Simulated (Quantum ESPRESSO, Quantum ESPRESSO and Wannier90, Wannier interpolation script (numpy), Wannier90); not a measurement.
**Ta: cost and accuracy of the Hall conductivities**

Aim: repeat the whole chain for Ta with tighter settings, and see what each step buys.

Calculated with Quantum ESPRESSO and Wannier90; PBE, plane waves, spinors with spin–orbit coupling; Wannier interpolation.

### Step 1. The starting structure

The structure is cubic, space group Im-3m (No. 229). Conventional cell: a = 3.303 Å, b = 3.303 Å, c = 3.303 Å, α = 90.00°, β = 90.00°, γ = 90.00°. Ta has 8 Ta at 2.86 Å nearest.

The cell is taken from the Crystallography Open Database. 

### Step 2. Self-consistent run, Quantum ESPRESSO

Without spin–orbit coupling the spin Hall conductivity of a non-magnetic crystal vanishes, so the run uses two-component states. It also sets the energy scale for the windows of the Wannier step.

Contents of scf.in:

```
&control
  calculation = 'scf', prefix = 'w', outdir = './tmp', pseudo_dir = './pseudo'
/
&system
  ibrav = 0, nat = 1, ntyp = 1
  ecutwfc = 44
  occupations = 'smearing', smearing = 'fd', degauss = 0.003675
  nbnd = 29
  noncolin = .true., lspinorb = .true.
/
&electrons
  conv_thr = 1e-09, mixing_beta = 0.4, mixing_mode = 'plain', electron_maxstep = 100
/
CELL_PARAMETERS angstrom
 -1.65128000 1.65128000 1.65128000
 1.65128000 -1.65128000 1.65128000
 1.65128000 1.65128000 -1.65128000
ATOMIC_SPECIES
 Ta 1.0 Ta.upf
ATOMIC_POSITIONS crystal
 Ta 0.00000000 0.00000000 0.00000000
K_POINTS automatic
 7 7 7 0 0 0
```

On the command line:

```
> OMP_NUM_THREADS=1 mpirun -n 4 pw.x -nk 4 -in scf.in > scf.out
```

The log of the run:

```text
[excerpt: banner, timings and solver notes left out]
Program PWSCF v.7.5 starts
     bravais-lattice index     =            0
     lattice parameter (alat)  =       5.4048  a.u.
     unit-cell volume          =     121.5399 (a.u.)^3
     number of atoms/cell      =            1
     number of atomic types    =            1
     number of electrons       =        13.00
     number of Kohn-Sham states=           29
[...]
Called by electrons:
     Called by c_bands:
     Called by *egterg:
     Called by h_psi:
                                        0.00s GPU  (     149 calls)
     General routines
     Parallel routines
=------------------------------------------------------------------------------=
   JOB DONE.
=------------------------------------------------------------------------------=
=------------------------------------------------------------------------------=
   JOB DONE.
=------------------------------------------------------------------------------=
[key lines of the parts left out:]
!    total energy              =    -130.46706248 Ry
the Fermi energy is    18.2769 ev
convergence has been achieved in   6 iterations
```

It took 4.7 s on 4 MPI ranks of Intel Xeon at 2.70GHz, shared host; 17 s of CPU time.

Read from the output:

```
Fermi energy : 18.28 eV
```

The run, held to time reversal, converged; its Fermi energy lies at 18.28 eV on this program's zero.

### Step 3. States on the Wannier mesh

This interface needs every point of a uniform mesh, without symmetry, and many empty states for the outer window.

Contents of nscf.in:

```
&control
  calculation = 'nscf', prefix = 'w', outdir = './tmp', pseudo_dir = './pseudo', verbosity = 'low'
/
&system
  ibrav = 0, nat = 1, ntyp = 1
  ecutwfc = 44
  occupations = 'smearing', smearing = 'fd', degauss = 0.003675
  nbnd = 46
  noncolin = .true., lspinorb = .true.
  nosym = .true., noinv = .true.
/
&electrons
  conv_thr = 1e-09, mixing_beta = 0.4, mixing_mode = 'plain', electron_maxstep = 100, diago_full_acc = .true.
/
CELL_PARAMETERS angstrom
 -1.65128000 1.65128000 1.65128000
 1.65128000 -1.65128000 1.65128000
 1.65128000 1.65128000 -1.65128000
ATOMIC_SPECIES
 Ta 1.0 Ta.upf
ATOMIC_POSITIONS crystal
 Ta 0.00000000 0.00000000 0.00000000
K_POINTS crystal
125
 0.0000000000 0.0000000000 0.0000000000 0.00800000
 0.0000000000 0.0000000000 0.2000000000 0.00800000
 0.0000000000 0.0000000000 0.4000000000 0.00800000
 ... (the rest of the uniform mesh)
```

On the command line:

```
> OMP_NUM_THREADS=1 mpirun -n 4 pw.x -nk 4 -in nscf.in > nscf.out
```

The log of the run:

```text
[excerpt: banner, timings and solver notes left out]
[banner, memory and clock lines left out]
     bravais-lattice index     =            0
     lattice parameter (alat)  =       5.4048  a.u.
     unit-cell volume          =     121.5399 (a.u.)^3
     number of atoms/cell      =            1
     number of atomic types    =            1
     number of electrons       =        13.00
     number of Kohn-Sham states=           46
     kinetic-energy cutoff     =      44.0000  Ry
     charge density cutoff     =     176.0000  Ry
[...]
Dense  grid:     4753 G-vectors     FFT dimensions: (  24,  24,  24)
     The potential is recalculated from file :
     ./tmp/w.save/charge-density
     Starting wfcs are   20 randomized atomic wfcs +   26 random wfcs
     Band Structure Calculation
     End of band structure calculation
     Number of k-points >= 100: set verbosity='high' to print the bands.
     the Fermi energy is    18.5748 ev
     (compare with:    18.2769 eV, computed in scf)
     XML data file, pseudopotentials, collected wavefunctions
                                        0.00s GPU  (    1182 calls)
                                        0.00s GPU  (    1182 calls)
```

It took 32 s on 4 MPI ranks; 2.1 min of CPU time.

### Step 4. The interface to Wannier90

Overlaps between neighbouring points give spreads and the position operator; the spin matrices serve the spin current.

Contents of pw2wan.in:

```
&inputpp
  outdir = './tmp', prefix = 'w', seedname = 'w'
  write_mmn = .true., write_amn = .true., write_spn = .true., spn_formatted = .true.
/
```

On the command line:

```
> OMP_NUM_THREADS=1 mpirun -n 4 pw2wannier90.x -in pw2wan.in > pw2wannier90.out
```

The log of the run:

```text
[excerpt: banner, timings and solver notes left out]
[banner, memory and clock lines left out]
     Reading nscf_save data
     ./tmp/w.save/
     IMPORTANT: XC functional enforced from input :
     Exchange-correlation= PBE
                           (   1   4   3   4   0   0   0)
     Any further DFT definition will be discarded
     Please, verify this is what you really want
     Reading collected, re-writing distributed wavefunctions
      Spin CASE ( non-collinear )
  Wannier mode is: standalone
  -----------------
  *** Reading nnkp
  -----------------
[...]
0.000000    0.000000    0.000000  1  1  1    1.000000
[... cut ...]
  *** Compute  A projections
  Number of local k points =      125
  AMN calculated
  ---------------
  *** Compute  M
  ---------------
  Number of local k points =      125
  MMN calculated
  ------------------
  *** Compute  Spin
  ------------------
  Number of local k points =      125
  SPIN calculated
  *** Orbital terms are not computed
  *** SHC terms are not computed
  ----------------
  *** Write bands
  ----------------
  *** Plot info is not printed
  *** Parity info is not printed
  ------------
  *** Stop pp
  ------------
     Internal routines:
     Internal routines:
```

Run time: 13 s. Hardware: 4 MPI ranks; 50 s of CPU time.

### Step 5. Wannier90

The subspace is chosen for smoothness across the zone with the frozen states kept; with no localisation steps the functions are the projections of the trial orbitals on that subspace.

Contents of w.win:

```
num_wann = 18
num_bands = 38
exclude_bands = 1-8
dis_win_max = 58.52
dis_froz_max = 20.28
dis_num_iter = 40
dis_conv_tol = 1e-7
dis_mix_ratio = 0.8
num_iter = 0
conv_tol = 1e-6
conv_window = 4
num_print_cycles = 50
guiding_centres = true
spinors = true
spn_formatted = true
write_u_matrices = true
begin projections
f=0.000000,0.000000,0.000000:s;p;d
end projections
begin unit_cell_cart
ang
 -1.65128000 1.65128000 1.65128000
 1.65128000 -1.65128000 1.65128000
 1.65128000 1.65128000 -1.65128000
end unit_cell_cart
begin atoms_frac
Ta 0.00000000 0.00000000 0.00000000
end atoms_frac
mp_grid = 5 5 5
begin kpoints
 0.0000000000 0.0000000000 0.0000000000
 0.0000000000 0.0000000000 0.2000000000
 0.0000000000 0.0000000000 0.4000000000
 ... (the rest of the uniform mesh)
end kpoints
```

On the command line:

```
> OMP_NUM_THREADS=1 mpirun -n 4 wannier90.x w > wannier90.out
```

The log of the run:

```text
[excerpt: banners, tables of k-points and intermediate centres left out]
                                    SYSTEM
                                    ------
                              Lattice Vectors (Ang)
                    a_1    -1.651280   1.651280   1.651280
                    a_2     1.651280  -1.651280   1.651280
                    a_3     1.651280   1.651280  -1.651280
                   Unit Cell Volume:      18.01035  (Ang^3)
                        Reciprocal-Space Vectors (Ang^-1)
                    b_1     0.000000   1.902520   1.902520
[...]
 All done: wannier90 exiting
```

Hardware: 4 MPI ranks.

Wannier90's subspace iteration was stopped at its cap, which is common practice; the check of the interpolation is the first test of the model.

Read from the output:

| Property | Result |
| --- | --- |
| gauge-invariant spread | 17.22 Å² |
| diagonal spread | 0.002573 Å² |
| off-diagonal spread | 12.11 Å² |
| total spread | 29.33 Å² |

Interpolated by postw90 (geninterp) along a path through the zone, the model misses the run's bands near the Fermi energy by 44 meV r.m.s. (134 meV at most).

### Step 6. Interpolation on dense meshes

The spin Berry curvature peaks sharply where spin–orbit coupling splits states near the Fermi energy, so the sum is repeated on finer meshes, and a temperature smooths the occupation step.

A script takes Wannier90's subspace and gauge as they are, with no iterations of its own, and reads the exact spin matrices. Pairs of states closer than 0.02 eV are damped in the spin and orbital sums (the key broadening serves the optics alone). Meshes are rounded to multiples of the Wannier mesh, and the results are averaged over the point group, which imposes its zeros and equalities. 

Contents of berry.in:

```
seed = w
model = wannier90
reduce_mesh = true
fermi_energy = 18.27694
temperature = 100
threads = 4
electrons = 5
meshes = 40 40 40  90 90 90  135 135 135
outer_window = 10.36 58.52
frozen_window = 10.36 20.28
broadening = 0.05
```

On the command line:

```
> python berry.py berry.in
```

The log of the run:

```text
Wannier interpolation of Berry-phase quantities

 bands 38, functions 18, k-points 125 (5 5 5), neighbours 12
 states in the outer window: 34 to 36; frozen: 4 to 8
 subspace: Omega_I = 17.2179 A^2 [...]; least singular value of the projections 3.56e-02; [...]; share on the trial orbitals 0.9608
 total spread 29.3286 A^2
   n      centre (A)                     spread (A^2)
   1    0.0000    0.0000    0.0000     2.0937
   2    0.0000    0.0000    0.0000     2.0937
   3    0.0000    0.0000    0.0000     2.2645
   4    0.0000    0.0000    0.0000     2.2645
   5    0.0000    0.0000    0.0000     2.2646
   6    0.0000    0.0000    0.0000     2.2646
[...]
sums are averaged over 96 operations of the point group (48 with time reversal)
 Fermi level of the model for 5 electrons at 100 K: 18.4340 eV (+157 meV from the typed one)
 model ready after 6 s

 anomalous Hall conductivity at the Fermi level (S/cm)
   mesh            T = 0: yz          zx          xy    |  T: yz          zx          xy       seconds   points summed
   40   40   40          0.0         0.0         0.0  |         0.0         0.0         0.0      17.2     64000
   90   90   90          0.0         0.0         0.0  |         0.0         0.0         0.0       6.9     24375
  135  135  135          0.0         0.0         0.0  |         0.0         0.0         0.0      22.2     70000
 mesh 40 40 40: spin Hall z:xy x:yz y:zx    -132.9    -132.9    -132.9; orbital    4021.7    4021.7    4021.7; Nernst   0.000   0.000   0.000
 mesh 90 90 90: spin Hall z:xy x:yz y:zx    -132.4    -132.4    -132.4; orbital    4023.2    4023.2    4023.2; Nernst   0.000   0.000   0.000
 mesh 135 135 135: spin Hall z:xy x:yz y:zx    -133.2    -133.2    -133.2; orbital    4022.8    4022.8    4022.8; Nernst   0.000   0.000   0.000
 largest part removed by the averaging on the shifted mesh 40 40 40 (noise of model and mesh): ahc 0, shc 12, ohc 71

 at the Fermi level, T = 100 K: states below 5.001, density of states 1.286 /eV a cell
[...]
plasma energies xx yy zz (eV):    8.854    8.854    8.854
[...]
spin Hall conductivity ((hbar/e) S/cm); rows current, columns field
   x         0.0        0.0        0.0
             0.0        0.0     -133.2
             0.0      133.2        0.0
   y         0.0        0.0      133.2
             0.0        0.0        0.0
          -133.2        0.0        0.0
   z         0.0     -133.2        0.0
           133.2        0.0        0.0
             0.0        0.0        0.0
 orbital (atom-centred) Hall conductivity ((hbar/e) S/cm); rows current, columns field
   x         0.0        0.0        0.0
             0.0        0.0     4022.8
             0.0    -4022.8        0.0
   y         0.0        0.0    -4022.8
             0.0        0.0        0.0
          4022.8        0.0        0.0
   z         0.0     4022.8        0.0
         -4022.8        0.0        0.0
             0.0        0.0        0.0
[...]
done after 53 s
```

Elapsed: 53 s, on 4 threads; peak memory 0.22 GiB.

Counting electrons on the dense mesh moves the Fermi energy by +157 meV from the typed one; the mesh and smearing of the self-consistent run and the miss of the model all enter. All sums of the script use the moved value.

The model follows the run's bands within 1.5 eV of the Fermi energy to 44 meV r.m.s. and 134 meV at worst, inside the 50 and 400 meV that were set as limits.

On the meshes from coarse to fine the spin Hall component z:xy at 100 K reads -133, -132 and -133 (hbar/e) S/cm. The last step changes it by under 1 %, so at the Fermi energy the sum has settled for this model.

T = 100 K, mesh [135, 135, 135]. The spin Hall conductivity, z:xy = x:yz = y:zx by shift of the Fermi energy, zero at the neutral filling:

```
shift of the Fermi energy (eV)  spin Hall conductivity, z:xy = x:yz = y:zx ((hbar/e) S/cm)
                         -1.50                                                         612
                         -1.40                                                         550
                         -1.30                                                         262
                         -1.20                                                        16.6
                         -1.10                                                        -204
                         -1.00                                                        -335
                         -0.90                                                        -401
                         -0.80                                                        -402
                         -0.65                                                        -419
                         -0.55                                                        -510
                         -0.45                                                        -488
                         -0.35                                                        -249
                         -0.25                                                        -145
                         -0.15                                                        -121
                         -0.05                                                        -125
                          0.00                                                        -133
                          0.05                                                        -144
                          0.15                                                        -180
                          0.25                                                        -234
                          0.35                                                        -312
                          0.45                                                        -421
                          0.55                                                        -586
                          0.65                                                        -792
                          0.80                                                        -904
                          0.90                                                        -971
                          1.00                                                       -1031
                          1.10                                                       -1041
                          1.20                                                       -1005
                          1.30                                                        -969
                          1.40                                                        -940
                          1.50                                                        -915
```

### Step 7. SCF on spinors, Quantum ESPRESSO

The chain is run anew with the cutoff, the self-consistent mesh, the Wannier mesh and the top of the frozen window raised together, so their effects aren't told apart.

Changes to scf.in since step 2:

```diff
@@ -5,3 +5,3 @@
   ibrav = 0, nat = 1, ntyp = 1
-  ecutwfc = 44
+  ecutwfc = 49
   occupations = 'smearing', smearing = 'fd', degauss = 0.003675
@@ -22,2 +22,2 @@
 K_POINTS automatic
- 7 7 7 0 0 0
+ 9 9 9 0 0 0
```

On the command line:

```
> OMP_NUM_THREADS=1 mpirun -n 4 pw.x -nk 4 -in scf.in > scf.out
```

The log of the run:

```text
[excerpt: banner, timings and solver notes left out]
[banner, memory and clock lines left out]
     bravais-lattice index     =            0
     lattice parameter (alat)  =       5.4048  a.u.
     unit-cell volume          =     121.5399 (a.u.)^3
     number of atoms/cell      =            1
     number of atomic types    =            1
     number of electrons       =        13.00
     number of Kohn-Sham states=           29
[...]
The total energy is F=E-TS. E is the sum of the following terms:
     one-electron contribution =     -16.90392184 Ry
     hartree contribution      =      14.69239769 Ry
     xc contribution           =     -29.70553133 Ry
     ewald contribution        =     -98.54782349 Ry
     convergence has been achieved in   8 iterations
     XML data file, charge density, pseudopotentials, collected wavefunctions
                                        0.00s GPU  (     324 calls)
                                        0.00s GPU  (     324 calls)
[key lines of the parts left out:]
!    total energy              =    -130.46624259 Ry
the Fermi energy is    18.4882 ev
```

The job ended after 7.5 s (4 MPI ranks; 28 s of CPU time).

Read from the output:

| Quantity | Value |
| --- | --- |
| Fermi energy | 18.49 eV |

The run, held to time reversal, converged; its Fermi energy lies at 18.49 eV on this program's zero.

Against the run before, the free energy moves by 11 meV an atom.

### Step 8. Wannier90

Wannier90 is run for this member, with no localisation steps.

Changes to w.win since step 5:

```diff
@@ -3,4 +3,4 @@
 exclude_bands = 1-8
-dis_win_max = 58.52
-dis_froz_max = 20.28
+dis_win_max = 58.65
+dis_froz_max = 21.49
 dis_num_iter = 40
@@ -28,7 +28,7 @@
 end atoms_frac
-mp_grid = 5 5 5
+mp_grid = 6 6 6
 begin kpoints
  0.0000000000 0.0000000000 0.0000000000
- 0.0000000000 0.0000000000 0.2000000000
- 0.0000000000 0.0000000000 0.4000000000
+ 0.0000000000 0.0000000000 0.1666666667
+ 0.0000000000 0.0000000000 0.3333333333
  ... (the rest of the uniform mesh)
```

On the command line:

```
> OMP_NUM_THREADS=1 mpirun -n 4 wannier90.x w > wannier90.out
```

The log of the run:

```text
[excerpt: banners, tables of k-points and intermediate centres left out]
                                    SYSTEM
                                    ------
                              Lattice Vectors (Ang)
                    a_1    -1.651280   1.651280   1.651280
                    a_2     1.651280  -1.651280   1.651280
                    a_3     1.651280   1.651280  -1.651280
                   Unit Cell Volume:      18.01035  (Ang^3)
                        Reciprocal-Space Vectors (Ang^-1)
                    b_1     0.000000   1.902520   1.902520
[...]
 All done: wannier90 exiting
```

Wannier90's subspace iteration was stopped at its cap, which is common practice; the check of the interpolation is the first test of the model.

This step gave:

| Quantity | Value |
| --- | --- |
| gauge-invariant spread | 17.96 Å² |
| diagonal spread | 0.003535 Å² |
| off-diagonal spread | 12.87 Å² |
| total spread | 30.83 Å² |

Interpolated by postw90 (geninterp) along a path through the zone, the model misses the run's bands near the Fermi energy by 18 meV r.m.s. (59 meV at most).

[end of part 1 of 2]

[Logs and program files are shortened in this print: banners, set-up blocks, solver, clock and traceback lines can be left out without a mark of their own.]

[Logs are printed without paths, hosts, clocks, repeated set-up lines and the standing remarks that a program may print on its own settings, such as how far it seeks lower states.]

[Hosts, paths, dates, database ids (printed as entryN), source tags and the programs' standing remarks are cut or masked in the printed files.]

[Where a cell is said to come from a database of computed structures, the database is the Materials Project.]

[Lattice constants of own cells that a recipe calls measured were typed without a cited source.]
